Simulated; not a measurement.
## GaSb (F-43m): optical mode 2, doublet against strain, fitted and tested on a withheld row

The database entry behind the starting cell differs from later determinations by our own check (about 0.4 % long), so it need not match the best structure at ambient conditions.

System: GaSb (F-43m), 1 Ga and 1 Sb in the cell. From the study “GaSb (F-43m) under biaxial strain in the (001) plane”.

Method: DFT r2SCAN, scalar-relativistic, plane waves, PAW; PAW set soft_1. Settings shared by all rows: cutoff 500 eV, Gaussian occupations, smearing width 0.02 eV. These are harmonic frequencies at zero temperature: anharmonic shifts, linewidths and thermal expansion are left out. Spin-orbit coupling is left out, which can matter for the heavy elements here. The PAW files were made for PBE; the program adapts parts of them to the functional of the run, but their partial waves stay those of PBE, an approximation that was not tested in this session. Only the zone centre was solved, so an instability at another wavevector cannot show here. The k mesh is shifted off Γ, so the gap on the mesh misses a band edge that lies there. The shift also lowers the symmetry that the program can use, which splits degenerate modes slightly; labels are left out.

Optical modes are counted from below at rest and tracked from member to member by their patterns, and modes that stay within 0.3 cm⁻¹ of each other stand once; labels, where given, are those at rest; the edges not held and the atoms are relaxed in each cell; all runs use 12×12×12 k points and Gaussian smearing of 0.02 eV.

Results; the value marked ? is withheld:

```csv
strain (%),"optical mode 2, doublet (cm⁻¹)"
-4,?
-3,230.67
-2,228.18
-1,225.51
0,222.66
1,219.63
2,216.44
3,213.08
4,209.57
```

What optical mode 2, doublet should the row at strain = -4 % hold? Fit a suitable law to the other rows.

**Law.** A mode that keeps its pattern shifts smoothly with strain, linearly at first; a cubic holds the slope and its change. In symbols, ω = c0 + c1 x + c2 x² + c3 x³, x in %, with optical mode 2, doublet in cm⁻¹.

**Fit.** Least squares on 8 rows gives c0 = 222.658, c1 = -2.9398, c2 = -0.086916 and c3 = 9.5960e-4.

```csv
strain (%),computed,fit,computed − fit
-3,230.67,230.669,0.001
-2,228.18,228.182,-0.002
-1,225.51,225.510,0.000
0,222.66,222.658,0.002
1,219.63,219.632,-0.002
2,216.44,216.438,0.002
3,213.08,213.082,-0.002
4,209.57,209.570,0.000
```

At zero strain the mode shifts by -2.94 cm⁻¹, or -1.32 %, for each percent of strain.

**Prediction.** At strain = -4 % the law predicts 232.965 cm⁻¹. The computed value is 232.96 cm⁻¹, within one unit of its last digit of the prediction. The row lies beyond the fitted rows, so this is an extrapolation. The miss is of the size of the rounding of the printed values.

Measured cost of this study's runs, whether or not they are used above (r2SCAN, GaSb, 2 atoms, cutoff 500 eV), all on 4 threads of AMD EPYC 9B45 (Zen 5), shared host:

| run | k-mesh | runs | wall time |
| --- | --- | --- | --- |
| cell relaxation | 10×10×10 | 1 | 4 s |
| cell relaxation | 12×12×12 | 9 | 10 to 38 s each |
| DFPT phonons | 12×12×12 | 9 | 40 s to 2.3 min each |

[Logs are printed without paths, hosts, clocks, repeated set-up lines and the standing remarks that a program may print on its own settings, such as how far it seeks lower states.]

[Hosts, paths, dates, database ids (printed as entryN), source tags and the programs' standing remarks are cut or masked in the printed files.]
